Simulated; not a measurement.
# Simulated XPS, UPS and emission spectra of ZnS, part 3 of 3

What would valence photoemission of ZnS look like, and what sets its shape?

DFT, PBE, plane-wave PAW, default files, scalar-relativistic (the session's first sound run).

So far. Step 2 (Self-consistent run, DOS and bands): At this level the gap is 2.25 eV on the path. Step 3 (With PBEsol): At this level the gap is 2.11 eV on the path.

The database entry behind the starting cell differs from later determinations by our own check (about 0.4 % short), so it need not match the best structure at ambient conditions.

**5. With LDA**

This step: DFT, LDA, plane-wave PAW, default files, scalar-relativistic.

The run is repeated with LDA on the same cell, to see how much the levels hang on the functional.

The input, input.yaml:

```yaml
crystal:
  lattice:
    - [3.811, 0.0, 0.0]
    - [-1.9055, 3.3004228138, 0.0]
    - [0.0, 0.0, 6.234]
  atoms:
    - { symbol: Zn, position: [0.6666666667, 0.3333333333, 0.5] }
    - { symbol: Zn, position: [0.3333333333, 0.6666666667, 0.0] }
    - { symbol: S, position: [0.6666666667, 0.3333333333, 0.885] }
    - { symbol: S, position: [0.3333333333, 0.6666666667, 0.385] }
kpoints:
  mp_grid: { grid: [12, 12, 4] }
  band_path:
    path:
      - [[0.0, 0.0, 0.0], [0.5, 0.0, 0.0], [0.333333, 0.333333, 0.0], [0.0, 0.0, 0.0], [0.0, 0.0, 0.5], [0.5, 0.0, 0.5], [0.333333, 0.333333, 0.5], [0.0, 0.0, 0.5]]
      - [[0.5, 0.0, 0.5], [0.5, 0.0, 0.0]]
      - [[0.333333, 0.333333, 0.5], [0.333333, 0.333333, 0.0]]
    npoints: 10
scf:
  occupations: { method: fermi_dirac, width: 0.02 }
  n_extra_bands: 12
hamiltonian:
  xc: lda
  pseudopotentials: { kind: paw }
output:
  forces: true
  stress: true
  dos:
    projected: true
    de: 0.05
    e_range: [-28, 12]
    nscf_kmesh: { grid: [12, 12, 8] }
  fatbands: true
```

Launch:

```bash
dft run input.yaml --threads 2 --pin off --max-ram 4096MiB --backend cpu --events-out ev --progress --plain --runs-dir out
```

Numbers of over 12 decimals in the logs are rounded to 6 here.

Log:

```text
[...]
Crystal: 4 atoms, lattice volume = 78.411 Å³
Basis set: ecut = 420 eV, 1521 PW (Γ)
Bands: 30, of which v1, the nominal top of the filled ones, is band 18 counted from 1 (17 counted from 0)
Symmetry: 12 space group operations
[...]
k-points: 57 of 576 (time reversal used)
[...]
SCF iter   1: F=—  HF=-8234.804122 eV  |F-HF|=—  |Δ(HF+E_count)|=         —  Δρ=6.90e-3  dr2=3.39e-2  ethr=1.77e-3  ⟨swp⟩=6.6  Hψ=8672  notcnv=0  defer=33
[...]
SCF iter   7: F=-8234.792093 eV  HF=-8234.792093 eV  |F-HF|=3.57e-10  |Δ(HF+E_count)|=   3.82e-7  Δρ=7.18e-6  dr2=4.79e-8  ethr=2.78e-10  ⟨swp⟩=7.5  Hψ=8397  notcnv=0
SCF 1 converged in 7 iterations: F = -8234.792093 eV  dr2 = 4.79e-8
[...]
SCF converged after 7 iterations
Free energy (F): -8234.792093 eV
[...]
Internal energy: -8234.792093 eV  (E = F + TS)
E sigma→0 (E₀):  -8234.792093 eV
Fermi energy:    6.592028 eV
[...]
--- Forces (eV/Å), atoms counted from 1 ---
  atom   1  Zn    -0.00000000     0.00000000     0.29458782
  atom   2  Zn    -0.00000000    -0.00000000     0.29458782
  atom   3  S      0.00000000     0.00000000    -0.29458282
  atom   4  S      0.00000000    -0.00000000    -0.29458282
  max |Σ_I F_I| component: 1.00e-5 eV/Å
--- Stress (GPa, compression-positive) ---
       -3.401074       0.000000       0.000000
        0.000000      -3.401074       0.000000
        0.000000       0.000000      -4.907160
  P = ⅓ Tr σ = -3.9031 GPa (-39.031 kbar)
--- Band table (eV; the first three rows and the last of 57) ---
  k-point 0: bands = [... 14 lower, 4.7136, 5.5727, 5.5727, 5.5892, 7.5781, 8.3625, 11.7080, 11.7080, ... 8 higher]
  k-point 1: bands = [... 14 lower, 4.8303, 4.8303, 5.4367, 5.4367, 8.4945, 8.5271, 11.6582, 11.7996, ... 8 higher]
  k-point 2: bands = [... 14 lower, 5.1239, 5.1239, 5.1239, 5.1239, 8.8783, 8.8783, 12.1476, 12.1476, ... 8 higher]
  k-point 56: bands = [... 14 lower, 2.4077, 2.4077, 4.3212, 4.3212, 9.9354, 9.9354, 11.8487, 11.8487, ... 8 higher]
```

The job ended after 23 s (2 threads of Arm Neoverse V1, shared host; peak memory 0.34 GiB; 46 s of CPU time).

Numbers from this step:

| Quantity | Value |
| --- | --- |
| free energy | -8234.7921 eV |
| Fermi energy | 6.592 eV |
| pressure | -3.903 GPa |
| gap on the k-mesh | 1.989 eV |
| share of occupied states in no projected shell | 0.0113 of the occupied states in the window |
| gap on the path | 1.989 eV |
| least direct gap on the path | 1.989 eV |

The electronic bands at the labelled points (eV, zero at the valence-band maximum; v1 is the highest filled band, c1 the lowest empty one):

| point | v4 | v3 | v2 | v1 | c1 | c2 | c3 | c4 |
| --- | --- | --- | --- | --- | --- | --- | --- | --- |
| Γ | -0.88 | -0.02 | -0.02 | 0.00 | 1.99 | 2.77 | 6.12 | 6.12 |
| halfway | -2.33 | -1.65 | -0.55 | -0.52 | 3.74 | 3.85 | 5.76 | 6.35 |
| M | -3.21 | -2.28 | -1.60 | -1.00 | 3.40 | 4.07 | 4.99 | 6.97 |
| halfway | -3.34 | -2.70 | -1.78 | -1.65 | 4.58 | 4.66 | 5.03 | 6.93 |
| K | -3.95 | -2.26 | -2.26 | -2.26 | 4.25 | 5.77 | 5.77 | 7.65 |
| halfway | -2.81 | -2.07 | -0.95 | -0.69 | 4.24 | 4.79 | 5.46 | 5.82 |
| Γ | -0.88 | -0.02 | -0.02 | 0.00 | 1.99 | 2.77 | 6.12 | 6.12 |
| halfway | -0.76 | -0.76 | -0.15 | -0.15 | 2.90 | 2.94 | 6.07 | 6.21 |
| A | -0.47 | -0.47 | -0.47 | -0.47 | 3.29 | 3.29 | 6.56 | 6.56 |
| halfway | -1.70 | -1.70 | -1.13 | -1.13 | 4.09 | 4.09 | 5.56 | 5.56 |
| L | -1.69 | -1.69 | -1.56 | -1.56 | 3.39 | 3.39 | 4.96 | 4.96 |
| halfway | -2.54 | -2.54 | -1.35 | -1.35 | 4.02 | 4.02 | 5.61 | 5.61 |
| H | -3.18 | -3.18 | -1.27 | -1.27 | 4.35 | 4.35 | 6.26 | 6.26 |
| halfway | -1.73 | -1.73 | -1.52 | -1.52 | 4.58 | 4.58 | 5.59 | 5.59 |
| A | -0.47 | -0.47 | -0.47 | -0.47 | 3.29 | 3.29 | 6.56 | 6.56 |
| jump to L | -1.69 | -1.69 | -1.56 | -1.56 | 3.39 | 3.39 | 4.96 | 4.96 |
| halfway | -2.58 | -2.12 | -1.33 | -1.22 | 3.32 | 3.56 | 5.50 | 5.77 |
| M | -3.21 | -2.28 | -1.60 | -1.00 | 3.40 | 4.07 | 4.99 | 6.97 |
| jump to H | -3.18 | -3.18 | -1.27 | -1.27 | 4.35 | 4.35 | 6.26 | 6.26 |
| halfway | -3.73 | -2.56 | -1.76 | -1.76 | 4.85 | 5.07 | 5.07 | 7.26 |
| K | -3.95 | -2.26 | -2.26 | -2.26 | 4.25 | 5.77 | 5.77 | 7.65 |

Of the projections kept (Zn s, Zn d, S s, S p, not projected), the largest for each band there; the rest of the weight can lie on other orbitals:

| point | v4 | v3 | v2 | v1 | c1 | c2 | c3 | c4 |
| --- | --- | --- | --- | --- | --- | --- | --- | --- |
| Γ | S p 0.88 | S p 0.89 | S p 0.89 | S p 0.91 | Zn s 0.62 | Zn s 0.56 | not projected 0.99 | not projected 0.99 |
| M | S p 0.86 | S p 0.91 | S p 0.85 | S p 0.89 | not projected 0.56 | Zn s 0.52 | not projected 0.92 | not projected 0.98 |
| K | S p 0.91 | S p 0.86 | S p 0.87 | S p 0.87 | not projected 0.97 | Zn s 0.54 | Zn s 0.54 | not projected 0.99 |
| Γ | S p 0.88 | S p 0.89 | S p 0.89 | S p 0.91 | Zn s 0.62 | Zn s 0.56 | not projected 0.99 | not projected 0.99 |
| A | S p 0.88 | S p 0.88 | S p 0.88 | S p 0.88 | Zn s 0.49 | Zn s 0.49 | not projected 0.98 | not projected 0.98 |
| L | S p 0.89 | S p 0.89 | S p 0.88 | S p 0.88 | not projected 0.52 | not projected 0.52 | not projected 0.78 | not projected 0.78 |

The DOS has structure finer than the step of the table below, so its rows give means over 1 eV, whole bins alone (the curve runs from -14.7 to 11.0 eV). Peaks (eV: height): total -12.0: 7.82, -6.5: 32.8, -6.0: 31.7, 5.5: 5.66; Zn 3d -6.4: 29.2, -6.0: 31.4; S 3p -6.5: 4.06, -4.8: 2.16, -1.3: 4.68, 4.1: 0.663; S 3s -12.0: 7.13; Zn 4s -6.5: 0.602, -4.8: 1.04, 4.1: 1.31, 5.5: 0.793.

* holds the states left over by the projection beside any projected weight of its own. The DOS by E, zero at the valence-band maximum; means over each step; values in states/eV/cell:

| E (eV) | total | Zn 3d | S 3p | S 3s | Zn 4s | Zn 4p* |
| --- | --- | --- | --- | --- | --- | --- |
| -14 | 0 | 0 | 0 | 0 | 0 | 0 |
| -13 | 0.737 | 0.0109 | 0.00591 | 0.528 | 0.191 | 0 |
| -12 | 3.26 | 0.151 | 0.0147 | 2.83 | 0.250 | 0.00556 |
| -11 | 0 | 0 | 0 | 0 | 0 | 0 |
| -10 | 0 | 0 | 0 | 0 | 0 | 0 |
| -9 | 0 | 0 | 0 | 0 | 0 | 0 |
| -8 | 0 | 0 | 0 | 0 | 0 | 0 |
| -7 | 1.45 | 1.24 | 0.178 | 6.8e-4 | 0.0265 | 0.00173 |
| -6 | 18.6 | 17.2 | 1.03 | 0.0803 | 0.188 | 0.0289 |
| -5 | 1.68 | 0.284 | 0.920 | 0.0392 | 0.418 | 0.0155 |
| -4 | 1.58 | 0.288 | 0.890 | 0.111 | 0.267 | 0.0287 |
| -3 | 1.95 | 0.199 | 1.51 | 0.0639 | 0.106 | 0.0672 |
| -2 | 3.10 | 0.253 | 2.62 | 0.0370 | 0.0618 | 0.127 |
| -1 | 3.30 | 0.265 | 2.88 | 0.0124 | 0.0193 | 0.122 |
| 0 | 0.389 | 0.0347 | 0.345 | 4.5e-4 | 5.0e-4 | 0.00881 |
| 1 | 0 | 0 | 0 | 0 | 0 | 0 |
| 2 | 0.00813 | 0 | 8.5e-4 | 0.00251 | 0.00466 | 8.8e-5 |
| 3 | 0.372 | 0.00149 | 0.0607 | 0.0443 | 0.159 | 0.107 |
| 4 | 2.81 | 0.00948 | 0.499 | 0.155 | 0.993 | 1.15 |
| 5 | 1.89 | 0.00602 | 0.285 | 0.0273 | 0.413 | 1.16 |
| 6 | 2.71 | 0.00645 | 0.250 | 0.0229 | 0.326 | 2.10 |
| 7 | 2.93 | 0.00512 | 0.137 | 0.00840 | 0.148 | 2.63 |
| 8 | 2.54 | 0.00437 | 0.0949 | 0.00804 | 0.113 | 2.32 |
| 9 | 2.27 | 0.00300 | 0.0784 | 0.00426 | 0.109 | 2.08 |
| 10 | 1.63 | 0.00185 | 0.0270 | 0.00152 | 0.0229 | 1.57 |

Side by side:

| quantity | this run | base run | difference |
| --- | --- | --- | --- |
| gap on the path (eV) | 1.989 | 2.2476 | -0.259 |
| least direct gap on the path (eV) | 1.989 | 2.2476 | -0.259 |
| gap on the k-mesh (eV) | 1.9890 | 2.2476 | -0.259 |

One result that differs is the gap on the k-mesh, 1.99 eV against 2.25 eV.

At this level the gap is 1.99 eV on the path.

**6. Another try**

In this try the input is made faulty on purpose, to show what that does.

This step: DFT, PBE, plane-wave PAW, default files, scalar-relativistic; changed: kpoints.mp_grid.grid = [1, 1, 1], scf.max_iter = 50.

The input, input.yaml:

```yaml
crystal:
  lattice:
    - [3.811, 0.0, 0.0]
    - [-1.9055, 3.3004228138, 0.0]
    - [0.0, 0.0, 6.234]
  atoms:
    - { symbol: Zn, position: [0.6666666667, 0.3333333333, 0.5] }
    - { symbol: Zn, position: [0.3333333333, 0.6666666667, 0.0] }
    - { symbol: S, position: [0.6666666667, 0.3333333333, 0.885] }
    - { symbol: S, position: [0.3333333333, 0.6666666667, 0.385] }
kpoints:
  mp_grid: { grid: [1, 1, 1] }
scf:
  occupations: { method: fermi_dirac, width: 0.02 }
  n_extra_bands: 12
  max_iter: 50
hamiltonian:
  xc: pbe
  pseudopotentials: { kind: paw }
output:
  forces: true
  stress: true
  dos:
    projected: true
    de: 0.05
    e_range: [-28, 12]
    nscf_kmesh: { grid: [12, 12, 8] }
```

Log:

```text
[...]
Crystal: 4 atoms, lattice volume = 78.411 Å³
Basis set: ecut = 420 eV, 1521 PW (Γ), exchange–correlation on 54×54×90 points (8 copies of the dense FFT grid, shifted against one another)
Bands: 30, of which v1, the nominal top of the filled ones, is band 18 counted from 1 (17 counted from 0)
Symmetry: 12 space group operations
[...]
k-points: 1
[...]
SCF iter   1: F=—  HF=-8432.574652 eV  |F-HF|=—  |Δ(HF+E_count)|=         —  Δρ=5.11e-2  dr2=2.67e0  ethr=1.77e-3  ⟨swp⟩=6.0  Hψ=157  notcnv=0
[...]
SCF iter   9: F=-8431.739635 eV  HF=-8431.739635 eV  |F-HF|=5.86e-9  |Δ(HF+E_count)|=   2.83e-7  Δρ=4.31e-6  dr2=1.48e-8  ethr=2.78e-10  ⟨swp⟩=5.0  Hψ=121  notcnv=0
SCF 1 converged in 9 iterations: F = -8431.739635 eV  dr2 = 1.48e-8
[...]
SCF converged after 9 iterations
Free energy (F): -8431.739635 eV
[...]
Internal energy: -8431.739635 eV  (E = F + TS)
E sigma→0 (E₀):  -8431.739635 eV
Fermi energy:    7.770393 eV
[...]
--- Forces (eV/Å), atoms counted from 1 ---
  atom   1  Zn     0.00000000    -0.00000000     1.79895273
  atom   2  Zn     0.00000000     0.00000000     1.79895273
  atom   3  S      0.00000000     0.00000000    -1.79907669
  atom   4  S      0.00000000    -0.00000000    -1.79907669
  max |Σ_I F_I| component: 2.48e-4 eV/Å
--- Stress (GPa, compression-positive) ---
       40.541210       0.000000       0.000000
        0.000000      40.541210       0.000000
        0.000000       0.000000      10.930026
  P = ⅓ Tr σ = 30.6708 GPa (306.708 kbar)
--- Band table (eV) ---
  k-point 0: bands = [... 14 lower, 5.9024, 6.8069, 6.8543, 6.8543, 8.6717, 9.2228, 12.4494, 12.4494, ... 8 higher]
```

It took 8.6 s on 2 threads; peak memory 0.37 GiB.

Residual by cycle:

cycle, log10 residual and a bar from the least value:
```
        1        0.4 ##############################
        2       -0.3 ############################
        3       -1.6 #######################
        4       -2.0 #####################
        5       -3.2 #################
        6       -4.7 ###########
        7       -6.0 #######
        8       -6.9 ####
        9       -7.8
```

The run finished. A setting was moved off its sound value on purpose, so it serves as a test and not as the result.

The fault put into the input: one k-point for a small cell (kpoints.mp_grid.grid = [1, 1, 1]).

The two runs compared:

| quantity | this run | sound run | difference |
| --- | --- | --- | --- |
| free energy (eV) | -8431.7 | -8445.4 | 13.7 |
| energy at zero smearing (eV) | -8431.7 | -8445.4 | 13.7 |
| Fermi energy (eV) | 7.7704 | 6.9994 | 0.771 |
| pressure (GPa) | 30.671 | 2.3302 | 28.3 |
| gap on the k-mesh (eV) | 1.8175 | 2.2476 | -0.430 |
| share of occupied states in no projected shell (of the occupied states in the window) | 0.0153 | 0.0106 | 0.00470 |

One result that differs is the pressure, 30.7 GPa against 2.33 GPa.

**7. Other settings**

This step: DFT, r²SCAN, plane-wave PAW, default files, scalar-relativistic; changed: basis.ecutwfc = "22.0 Ry", scf.eigensolver.kind = "davidson", basis.precision = "f64", hamiltonian.xc = "r2scan".

Other settings are tried.

Changes to input.yaml since step 6:

```diff
@@ -11,3 +11,3 @@
 kpoints:
-  mp_grid: { grid: [1, 1, 1] }
+  mp_grid: { grid: [12, 12, 4] }
 scf:
@@ -15,5 +15,5 @@
   n_extra_bands: 12
-  max_iter: 50
+  eigensolver: { kind: davidson }
 hamiltonian:
-  xc: pbe
+  xc: r2scan
   pseudopotentials: { kind: paw }
@@ -27 +27,4 @@
     nscf_kmesh: { grid: [12, 12, 8] }
+basis:
+  ecutwfc: "22.0 Ry"
+  precision: f64
```

Log:

```text
Warning: basis.ecutwfc = 299.325248705868 eV is below the records' recommended 500 eV, and the density's cutoff is lower with it unless basis.ecutrho_ratio is high enough to keep the records' density cutoff: compare with a run at a higher cutoff
[...]
Crystal: 4 atoms, lattice volume = 78.411 Å³
Basis set: ecut = 299.325248705868 eV, 941 PW (Γ), exchange–correlation on 96×96×144 points (64 copies of the dense FFT grid, shifted against one another)
Bands: 30, of which v1, the nominal top of the filled ones, is band 18 counted from 1 (17 counted from 0)
Symmetry: 12 space group operations
[...]
k-points: 57 of 576 (time reversal used)
[...]
SCF iter   1: F=—  HF=-8466.608000 eV  |F-HF|=—  |Δ(HF+E_count)|=         —  Δρ=1.39e-2  dr2=7.46e-2  dr2_τ=1.54e-2  ethr=1.77e-3  ⟨swp⟩=10.7  Hψ=9139  notcnv=0
[...]
SCF iter   7: F=-8466.630200 eV  HF=-8466.630200 eV  |F-HF|=3.39e-9  |Δ(HF+E_count)|=   3.82e-7  Δρ=5.20e-6  dr2=1.25e-8  dr2_τ=4.72e-10  ethr=1.26e-9  ⟨swp⟩=3.1  Hψ=3351  notcnv=0  defer=4
SCF 1 converged in 7 iterations: F = -8466.630200 eV  dr2 = 1.25e-8
[...]
SCF converged after 7 iterations
Free energy (F): -8466.630200 eV
[...]
Internal energy: -8466.630200 eV  (E = F + TS)
E sigma→0 (E₀):  -8466.630200 eV
Fermi energy:    7.001201 eV
[...]
--- Forces (eV/Å), atoms counted from 1 ---
  atom   1  Zn     0.00000000     0.00000000     0.31847269
  atom   2  Zn     0.00000000    -0.00000000     0.31847269
  atom   3  S      0.00000000     0.00000000    -0.31839752
  atom   4  S      0.00000000    -0.00000000    -0.31839752
  max |Σ_I F_I| component: 1.50e-4 eV/Å
--- Stress (GPa, compression-positive) ---
        0.969086       0.000000       0.000000
        0.000000       0.969086       0.000000
       -0.000000       0.000000      -0.978109
  P = ⅓ Tr σ = 0.3200 GPa (3.200 kbar)
--- Band table (eV; the first three rows and the last of 57) ---
  k-point 0: bands = [... 14 lower, 4.6984, 5.5628, 5.5628, 5.5743, 8.4093, 9.0918, 12.3621, 12.3621, ... 8 higher]
  k-point 1: bands = [... 14 lower, 4.8175, 4.8175, 5.4284, 5.4284, 9.2598, 9.2650, 12.3492, 12.4479, ... 8 higher]
  k-point 2: bands = [... 14 lower, 5.1111, 5.1111, 5.1111, 5.1111, 9.6372, 9.6372, 12.7889, 12.7889, ... 8 higher]
  k-point 56: bands = [... 14 lower, 2.3882, 2.3882, 4.2883, 4.2883, 10.6207, 10.6207, 12.4279, 12.4279, ... 8 higher]
```

Run time: 16 s. Hardware: 2 threads; peak memory 0.43 GiB.

Residual by cycle:

cycle, log10 residual and a bar from the least value:
```
        1       -1.1 ##############################
        2       -2.1 ##########################
        3       -2.4 #########################
        4       -4.0 #################
        5       -4.8 ##############
        6       -6.3 #######
        7       -7.9
```

The run finished with changed settings (basis.ecutwfc = "22.0 Ry", scf.eigensolver.kind = "davidson", basis.precision = "f64" and hamiltonian.xc = "r2scan"); it serves as a test.

Side by side:

| quantity | this run | sound run | difference |
| --- | --- | --- | --- |
| Fermi energy (eV) | 7.0012 | 6.9994 | 0.00177 |
| pressure (GPa) | 0.32002 | 2.3302 | -2.01 |
| gap on the k-mesh (eV) | 2.8350 | 2.2476 | 0.587 |
| share of occupied states in no projected shell (of the occupied states in the window) | 0.0099 | 0.0106 | -7.0e-4 |

One result that differs is the pressure, 0.320 GPa against 2.33 GPa.

**8. Summary of results**

```yaml
least_gap_on_the_mesh_and_the_path: 2.25 eV
strongest_listed_peak_within_13_ev_of_the_zero_at_1486p7_ev: 6.0 eV binding, mostly Zn 3d
zn_3d_centre_of_the_filled_part: -5.84 eV (10.0 states an atom)
pbe_23_s_on_2_threads: gap 2.25 eV, highest Al Kα peak within 13 eV at 6.0 eV (Zn 3d)
pbesol_24_s_on_2_threads: gap 2.11 eV, highest Al Kα peak within 13 eV at 6.2 eV (Zn 3d)
pbe0_32_s_on_2_threads: gap 4.13 eV on a coarse mesh, an upper bound, highest Al Kα peak within 13 eV at 7.7 eV (Zn 3d)
lda_23_s_on_2_threads: gap 1.99 eV, highest Al Kα peak within 13 eV at 6.2 eV (Zn 3d)
```

ZnS is an insulator or semiconductor at the base level (gap 2.25 eV), and its valence spectrum changes with photon energy as the shells' cross sections do. At 1486.7 eV the valence spectrum has its highest listed peak within 13 eV at 6.0 eV (Zn 3d). The shell named is the one with most of the intensity, cross sections included, not always the one with most states there. In the main run, from 1486.7 eV towards hard X-rays the S 3s share grows by 27 points, as its cross section falls more slowly with photon energy than those of the shells it gains on. With PBEsol, the gap on the path moves from 2.25 to 2.11 eV. On its own mesh the hybrid gives a gap of 4.13 eV; that mesh may miss the band edges, so it is an upper bound and isn't set against the base run's. With LDA, the gap on the path moves from 2.25 to 1.99 eV. At 100 eV the area is led by Zn 3d (91 %), at 5950 eV by Zn 3d (41 %). Kohn–Sham levels aren't quasiparticle energies, so peak positions are approximate. Semilocal functionals underbind filled localised shells, so the Zn 3d peak should lie deeper in a measurement, and spin–orbit coupling splits d and f lines of heavy atoms. Each run has its own recipe for the spectra (widths, photon energies, in some runs the light), so peak heights and places can differ between runs for that reason too. Semilocal Kohn–Sham gaps are too small as a rule.

[Logs are printed without paths, hosts, clocks, repeated set-up lines and the standing remarks that a program may print on its own settings, such as how far it seeks lower states.]

[Hosts, paths, dates, database ids (printed as entryN), source tags and the programs' standing remarks are cut or masked in the printed files.]

[Maps of the electrostatic potential energy from the program leave out the sawtooth potential of an applied field or a dipole correction, so their vacuum need not be flat; work functions include it.]

[Peak lists hold at most the 14 tallest peaks of each spectrum; further lines can be left out.]
